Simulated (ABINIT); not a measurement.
TlBr (Pm-3m), treated twice.

The structure is cubic, space group Pm-3m (No. 221). The conventional cell has a = 3.980 Å, b = 3.980 Å, c = 3.980 Å, α = 90.00°, β = 90.00°, γ = 90.00°. Nearest to Tl lie 8 Br at 3.45 Å. Br has 8 Tl at 3.45 Å nearest. Farther neighbours and most contacts between anions are not listed.

```xyz
2
Lattice="3.9800 0.0000 0.0000 0.0000 3.9800 0.0000 0.0000 0.0000 3.9800" Properties=species:S:1:pos:R:3 pbc="T T T"
Tl    0.0000    0.0000    0.0000
Br    1.9900    1.9900    1.9900
```

The cell and positions come from the Crystallography Open Database and are kept as given unless a step says otherwise. Spin-orbit coupling is left out unless a run names it.

The first (ABINIT, G0W0 on PBE, norm-conserving files, 4×4×4 mesh, 184 bands, screening to 163.3 eV, Godby-Needs plasmon pole) moved the gap on the mesh from 1.86 eV to 3.46 eV.

Q: What gap does the second give (ABINIT, evGW0 on PBE, norm-conserving files, 4×4×4 mesh, 184 bands, screening to 163.3 eV, Godby-Needs plasmon pole, carried to self-consistency)?

3.68 eV, that is +0.22 eV from the first. Updating the levels in G widens the gap a little.

The 4×4×4 mesh is coarse for this cell, which bears on the long-range parts of exchange and screening.

Where an edge is built on 6p states of lead, bismuth or thallium, scalar-relativistic gaps usually stand too wide, by a few tenths to over one eV.

Wall times in the study that this comes from, which may hold more runs than are used here (ABINIT, PBE, TlBr, 2 atoms, cutoff 34 Ha), all on 8 MPI ranks of Intel Xeon Platinum 8259CL at 2.50GHz (Skylake/Cascade Lake), shared host:

| run | k-mesh | bands | screening cutoff | frequencies | runs | wall time |
| --- | --- | --- | --- | --- | --- | --- |
| SCF | 6×6×6 | – | – | – | 1 | 19 s |
| states at fixed density | 4×4×4 | 192 | – | – | 1 | 1.7 min |
| screening | 4×4×4 | 184 | 6 Ha | plasmon pole | 1 | 86 s |
| G0W0 self-energy | 4×4×4 | 184 | 6 Ha | plasmon pole | 1 | 24 s |
| evGW0 self-energy, one cycle | 4×4×4 | 184 | 6 Ha | plasmon pole | 4 | 11 min each |

Each time is that of one step. Some steps read the files of earlier runs, which need not all be listed here.

[Paths, hosts, dates, memory and timing lines, banners, echoed tables and standing remarks are left out of the program output.]

[Logs are printed without paths, hosts, clocks, repeated set-up lines and the standing remarks that a program may print on its own settings, such as how far it seeks lower states.]

[Runs of the session that timed out or met a known fault of the program may be left out.]

[Hosts, paths, dates, database ids (printed as entryN), source tags and the programs' standing remarks are cut or masked in the printed files.]

[G0W0 gaps are taken among the corrected bands and points alone; a level outside them can change the order at an edge.]

[Where the unnamed code stands beside ABINIT at settings called matched, ABINIT's density can come from a denser mesh and the files from another edition; pairs whose starting gaps differed by over 0.03 eV were left out, so agreement reads better than it is.]
